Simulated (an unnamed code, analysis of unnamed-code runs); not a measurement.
# SiO2 (P3_121): F_O, q = +1, part 2 of 2

Aim: the structure, spin and electronic states of F_O in SiO2 (P3_121) with charge +1. The model is a cell of 72 host atoms with 1 O taken out and 1 F put in.

unnamed code; plane-wave PAW DFT, PBE; relaxation and single points of a defect supercell at fixed charge in a uniform background.

So far: The starting structure; Relaxation, PBE.

## 3. Levels and charges at this geometry

Level of this step: plane-wave PAW DFT, PBE; single point of a charged defect supercell on the structure relaxed with PBE; PAW set soft_1 (unnamed code).

This run also reports how far each state near the gap is spread.

The input, qp1.point/input.yaml:

```yaml
crystal:
  checkpoint: "../qp1.relax_smeared.run"
  host: checkpoint
total_charge: 1
basis:
  ecutwfc: 420
  xc_grid: 2
hamiltonian:
  xc: pbe
  pseudopotentials: { kind: paw, paw: { folder: soft_1 } }
kpoints:
  mp_grid: { grid: [1, 1, 1] }
scf:
  occupations: { method: fermi_dirac, width: 0.01 }
  max_iter: 80
output:
  forces: true
  eigenvalues: true
  charged_corrections:
    epsilon: [2.49, 2.49, 2.52]
    static_epsilon: [4.64, 4.64, 4.86]
    defect_position: [0.292776, 0.420713, 0.563902]
  eigenstates: { localisation: true }
  populations: true
  band_densities: [{ bands: [v1, v1] }, { bands: [c1, c1] }]
  write_density: true
  write_potential: true
  volumetric_format: npy
  elf: true
checkpoint:
  read: "../qp1.relax_smeared.run"
  write: "../qp1.point.run"
  compress: false
  write_wavefunctions: false
  write_every: 100000
```

Command:

```sh
> dft run input.yaml --threads 4 --pin off --max-ram 7536MiB --backend cpu --events-out ev --progress --plain --runs-dir out
```

Numbers of over 12 decimals in the logs are rounded to 6 here.

Output:

```text
[...]
crystal.checkpoint: the structure is that of <dir>, a `relax` run, at its step 7: its result, under pbe at a charge of 1 e; 72 atoms read, 0 with a starting moment; crystal.structure_sha256 for this input is
[...]
Crystal: 72 atoms, lattice volume = 962.188 Å³
Basis set: ecut = 420 eV, 18793 PW (Γ), exchange–correlation on 144×144×150 points (8 copies of the dense FFT grid, shifted against one another)
Bands: 264, of which v1, the nominal top of the filled ones, is band 192 counted from 1 (191 counted from 0)
Symmetry: 1 space group operations
[...]
k-points: 1
[...]
SCF iter   1: F=—  HF=-42822.427793 eV  |F-HF|=—  |Δ(HF+E_count)|=         —  Δρ=2.91e-6  dr2=7.82e-8  ethr=6.44e-11  ⟨swp⟩=5.0  Hψ=631  notcnv=0
[...]
SCF iter   2: F=-42822.427793 eV  HF=-42822.427793 eV  |F-HF|=1.08e-8  |Δ(HF+E_count)|=   4.35e-9  Δρ=1.24e-6  dr2=1.78e-8  ethr=2.04e-11  ⟨swp⟩=9.0  Hψ=1633  notcnv=0
SCF 1 converged in 2 iterations: F = -42822.427793 eV  dr2 = 1.78e-8
[...]
SCF converged after 2 iterations
Free energy (F): -42822.427793 eV
[...]
Internal energy: -42822.427793 eV  (E = F + TS)
E sigma→0 (E₀):  -42822.427793 eV
Fermi energy:    4.718014 eV
[...]
--- Forces (eV/Å), atoms counted from 1 ---
  atom   1  Si     0.00072857    -0.00010770     0.00059308
  atom   2  Si     0.00112997    -0.00145468     0.00097895
  [... 1 atom left out ...]
  atom   4  O     -0.00108152     0.00105288    -0.00016580
  [... 4 atoms left out ...]
  atom   9  O      0.00108934    -0.00046735     0.00010880
  atom  10  Si    -0.00154305     0.00013428    -0.00010008
  [... 3 atoms left out ...]
  atom  14  F      0.00018618    -0.00062453     0.00346766
  atom  15  O      0.00031957    -0.00046589    -0.00023136
  atom  16  O      0.00087436    -0.00090552     0.00092407
  [... 9 atoms left out ...]
  atom  26  O     -0.00042766     0.00011631    -0.00144426
  [... 3 atoms left out ...]
  atom  30  Si     0.00067714    -0.00036576    -0.00164935
  [... 3 atoms left out ...]
  atom  34  O     -0.00021934    -0.00056724    -0.00012276
  atom  35  O      0.00018866     0.00012107     0.00049838
  [... 37 atoms left out ...]
  max |Σ_I F_I| component: 2.45e-5 eV/Å
[...]
F Makov-Payne    = n/a  (the rows are of the electrons' constant alone; dft place-levels tells what screens the charge)
[...]
--- Band table (eV) ---
[...]
--- Löwdin populations: 72 sites ---
  site symbol       q [e]
     0     Si      2.2641
     1     Si      2.2566
  [... 1 atom left out ...]
     3      O      6.7390
  [... 4 atoms left out ...]
     8      O      6.7374
     9     Si      2.2102
  [... 3 atoms left out ...]
    13      F      7.3783
    14      O      6.7367
    15      O      6.7372
  [... 9 atoms left out ...]
    25      O      6.7560
  [... 3 atoms left out ...]
    29     Si      2.2138
  [... 3 atoms left out ...]
    33      O      6.7370
    34      O      6.7343
  [... 37 atoms left out ...]
  spilling = 0.013472 (of n_electrons = 384.000000)
--- Band densities, each state counted as filled ---
  window                                       electrons  max residual (eV)  cut levels
  bands: [v1, v1]                               2.000000             1.6e-9           0
  bands: [c1, c1]                               2.000000             4.6e-5           0
```

It took 5.4 s on 4 threads of Arm Neoverse V2, shared host; peak memory 1 GiB; 20 s of CPU time.

States next to the filling edge at the first k-point, on the run's own zero (eigenstates.tsv). The participation number counts the atoms that a state is spread over, of 72; bands count from 0.

| spin | band | energy (eV) | occupation | participation | largest share on | share |
| --- | --- | --- | --- | --- | --- | --- |
| both | 186 | 1.874 | 2.00 | 28.2 | O62 | 0.08 |
| both | 187 | 1.892 | 2.00 | 28.9 | O24 | 0.07 |
| both | 188 | 1.930 | 2.00 | 22.2 | O41 | 0.09 |
| both | 189 | 1.995 | 2.00 | 33.3 | O58 | 0.06 |
| both | 190 | 1.998 | 2.00 | 31.2 | O51 | 0.07 |
| both | 191 | 2.015 | 2.00 | 28.6 | O25 | 0.07 |
| both | 192 | 7.418 | 0.00 | 46.3 | F14 | 0.06 |
| both | 193 | 8.832 | 0.00 | 19.8 | F14 | 0.13 |
| both | 194 | 9.220 | 0.00 | 27.0 | Si30 | 0.08 |
| both | 195 | 9.660 | 0.00 | 50.0 | Si10 | 0.04 |
| both | 196 | 9.707 | 0.00 | 43.1 | O27 | 0.05 |

Under PBE at the zone centre alone, the highest filled state is spread over 29 of 72 atoms, and the lowest empty one, 5.40 eV above it, is spread over 46 of 72 atoms.

Löwdin populations of the atoms near the centre, and their excess over far atoms of the same element, which can also hold differences between inequivalent host sites (the log counts sites from 0):

| atom | distance from the centre (Å) | electrons | excess |
| --- | --- | --- | --- |
| F14 | 0.11 | 7.378 | - |
| Si30 | 1.79 | 2.214 | -0.050 |
| Si10 | 1.79 | 2.210 | -0.054 |
| O34 | 2.56 | 6.737 | -0.015 |
| O4 | 2.61 | 6.739 | -0.013 |
| O9 | 2.63 | 6.737 | -0.014 |
| O15 | 2.64 | 6.737 | -0.015 |
| O35 | 2.66 | 6.734 | -0.017 |

Smooth density of the highest filled band in the bc plane at fractional x = 0.293, through the centre, with atoms of Si and O and F within 0.45 Å of it.

Values in Å⁻³, 13 rows by 16 columns, each cell a mean:
```
0.00 0.00 0.00 0.00 0.00 0.00 0.00 0.01 0.00 0.00 0.00 0.00 0.00 0.00 0.00 0.01
0.00 0.00 0.00 0.00 0.00 0.00 0.00 0.00 0.00 0.00 0.00 0.00 0.00 0.00 0.00 0.00
0.00 0.00 0.00 0.00 0.00 0.00 0.00 0.00 0.00 0.00 0.00 0.00 0.00 0.00 0.00 0.00
0.00 0.00 0.00 0.00 0.00 0.00 0.00 0.00 0.00 0.00 0.00 0.00 0.00 0.00 0.00 0.00
0.00 0.00 0.00 0.00 0.00 0.00 0.00 0.00 0.00 0.00 0.00 0.00 0.00 0.00 0.00 0.00
0.00 0.00 0.00 0.00 0.00 0.00 0.00 0.00 0.00 0.00 0.00 0.00 0.00 0.00 0.01 0.00
0.00 0.00 0.00 0.00 0.00 0.00 0.00 0.00 0.00 0.00 0.00 0.00 0.00 0.00 0.00 0.00
0.00 0.00 0.00 0.00 0.00 0.00 0.00 0.00 0.00 0.00 0.00 0.00 0.00 0.00 0.00 0.00
0.00 0.00 0.00 0.00 0.00 0.00 0.00 0.00 0.00 0.00 0.00 0.00 0.00 0.00 0.00 0.00
0.00 0.00 0.00 0.00 0.00 0.00 0.00 0.00 0.00 0.01 0.00 0.00 0.00 0.00 0.00 0.00
0.00 0.00 0.00 0.00 0.00 0.00 0.00 0.00 0.00 0.00 0.00 0.01 0.00 0.00 0.00 0.00
0.00 0.00 0.00 0.00 0.00 0.01 0.09 0.02 0.00 0.00 0.00 0.01 0.00 0.01 0.09 0.02
0.01 0.00 0.00 0.00 0.00 0.00 0.05 0.09 0.01 0.00 0.00 0.00 0.00 0.00 0.05 0.11
```
Columns run along b (10.0 Å), rows up along c (11.0 Å). Atoms in or near the plane, at fractional coordinates: Si at (0.26, 0.00), O at (0.42, 0.06), Si at (0.25, 0.49), F at (0.42, 0.57), Si at (0.76, 0.00), O at (0.92, 0.06), Si at (0.76, 0.50), O at (0.92, 0.57).

Smooth density of the lowest empty band in the bc plane at fractional x = 0.293, through the centre, with atoms of Si and O and F within 0.45 Å of it.

Values in units of 1e-2 Å⁻³, 13 rows by 16 columns, each cell a mean:
```
0.1 0.1 0.2 0.1 0.1 0.3 0.2 0.1 0.2 0.2 0.2 0.1 0.1 0.3 0.2 0.1
0.1 0.1 0.1 0.1 0.1 0.2 0.2 0.2 0.2 0.2 0.2 0.1 0.1 0.2 0.2 0.1
0.0 0.0 0.1 0.2 0.2 0.3 0.4 0.2 0.1 0.1 0.3 0.3 0.2 0.2 0.2 0.1
0.1 0.1 0.2 0.2 0.3 0.5 0.9 1.5 0.5 0.3 0.4 0.4 0.3 0.3 0.3 0.2
0.4 0.4 0.1 0.1 0.5 0.4 1.0 2.4 4.0 1.4 0.2 0.1 0.3 0.2 0.2 0.2
0.3 0.3 0.1 0.3 2.3 1.4 7.7 2.4 1.5 0.6 0.2 0.2 0.6 0.2 1.8 0.7
0.2 0.4 0.6 0.7 1.8 3.7 0.9 0.3 0.5 0.4 0.2 0.3 0.3 0.3 0.2 0.1
0.3 0.4 0.5 0.4 0.5 1.3 0.9 0.5 0.3 0.3 0.2 0.1 0.2 0.3 0.3 0.2
0.1 0.1 0.2 0.3 0.3 0.3 0.3 0.2 0.1 0.1 0.1 0.1 0.1 0.2 0.2 0.1
0.1 0.1 0.1 0.2 0.2 0.2 0.2 0.1 0.0 0.0 0.1 0.2 0.2 0.2 0.2 0.1
0.2 0.2 0.1 0.1 0.1 0.1 0.2 0.2 0.2 0.2 0.1 0.1 0.1 0.1 0.2 0.3
0.2 0.2 0.0 0.0 0.1 0.1 0.4 0.3 0.1 0.1 0.0 0.0 0.1 0.1 0.5 0.3
0.1 0.1 0.1 0.1 0.2 0.1 0.5 0.4 0.1 0.1 0.1 0.1 0.2 0.1 0.5 0.3
```
Columns run along b (10.0 Å), rows up along c (11.0 Å). Atoms in or near the plane, at fractional coordinates: Si at (0.26, 0.00), O at (0.42, 0.06), Si at (0.25, 0.49), F at (0.42, 0.57), Si at (0.76, 0.00), O at (0.92, 0.06), Si at (0.76, 0.50), O at (0.92, 0.57).

Electrostatic potential energy in the bc plane at fractional x = 0.293, through the centre, with atoms of Si and O and F within 0.45 Å of it. With pseudopotentials it is smooth inside the atoms' cores, unlike the true potential.

Values in eV, 13 rows by 16 columns, each cell a mean:
```
  9   9   6  -9 -22 -14   4   9   9   9   6  -9 -23 -15   4   9
  9   9   8   7   5   6   8   9   9   8   8   6   5   6   8   9
  2   5   8   9   9   9   8   7   2   4   7   8   9   9   9   7
-21  -8   6   9   9   8   6  -4 -21 -13   4   8   9   9   6  -6
-29 -14   2   6   7   6  -5 -12 -26 -16   2   7   7   7  -3 -16
  1   4   2  -7 -14 -11 -33 -23   1   4   2  -4 -14 -12 -32 -25
  9   7   1 -25 -29 -19  -4   4   8   8   4 -18 -26 -24  -5   4
  9   8   5  -3 -10   0   6   9   9   9   7   0  -9  -3   6   9
  7   8   8   7   8   8   9   9   8   8   8   8   8   8   9   9
 -8  -1   7   9   9   9   8   4  -6   0   7   9   9   9   8   4
-30 -16   4   8   9   9   6 -11 -30 -18   4   8   9   9   6 -10
-15  -5   3   3   1   2 -17 -21 -16  -6   2   3   1   2 -16 -20
  6   7   5 -15 -26 -22 -24 -16   6   7   5 -14 -26 -22 -24 -17
```
Columns run along b (10.0 Å; values clipped at the 3rd and 97th percentile), rows up along c (11.0 Å). Atoms in or near the plane, at fractional coordinates: Si at (0.26, 0.00), O at (0.42, 0.06), Si at (0.25, 0.49), F at (0.42, 0.57), Si at (0.76, 0.00), O at (0.92, 0.06), Si at (0.76, 0.50), O at (0.92, 0.57).

From the caveats of place-levels on the PBE run of this state at the zone centre alone, each cut to its opening words:

- charge +1: it parts from the run at its places by a charge that spreads by about 2.9 Å along one vector (1.5 Å or more is wide), by its potential at epsilon [2.49, 2.49, [...]
- charge +1: its only k-point is the zone centre, where a defect's energies can be off by tenths of an eV or more
- charge +1: its displacements don't fall off away from the defect: farther atoms stand 0.02 Å off the host's places

## 4. Results

| Property | Result |
| --- | --- |
| charge | +1 |
| total moment | none, the run has no spin polarisation |
| energy gained in the first finished relaxation of this state as set up | 2.98 eV, from the randomly displaced start |
| largest displacement from the ideal sites | 0.17 Å |
| neighbours of F14 | Si 1.77, Si 1.80, O 2.60, O 2.61, O 2.62, O 2.63, O 2.63, O 2.65 Å |
| move of F14 off its site | 0.11 Å |
| highest filled state at the first k-point | spread over 29 of 72 atoms |
| lowest empty state at the first k-point | 5.40 eV above it, spread over 46 of 72 atoms |

**Reading.** At charge +1 the cell relaxes by 2.98 eV from its start (a figure that depends in part on that start) in its first finished relaxation; after the last one (PBE) atoms stand up to 0.17 Å from the ideal sites; at the first k-point the highest filled state is spread over 29 of 72 atoms and the lowest empty one lies 5.40 eV above it. place-levels (PBE) holds charge +1 at 0 μB, and puts (+1/0) at 4.19 eV above the valence top, with a gap of 5.68 eV. The energy fell by 2.982 eV from the randomly displaced start; against the sites as typed, Si10 ends farthest off, by 0.17 Å, once the mean shift is taken out. Against a neutral run at the same places, place-levels reads the difference in charge as wide (2.86 Å where it is widest against the cell, wide from 1.51 Å); the carrier so read can be that of either run. Limits: sampling at the zone centre alone can move energies of charged and open-shell states by tenths of an eV or more in cells of this size; PBE makes the gap too small and tends to spread out bound carriers.

[Logs are printed without paths, hosts, clocks, repeated set-up lines and the standing remarks that a program may print on its own settings, such as how far it seeks lower states.]

[Hosts, paths, dates, database ids (printed as entryN), source tags and the programs' standing remarks are cut or masked in the printed files.]

[A defect's name tells the site on which it was built; relaxed atoms can leave that site.]

[For some hosts the program warned that the k-mesh of the response run may be too coarse for force constants and the static dielectric constant; such warnings are not shown here.]
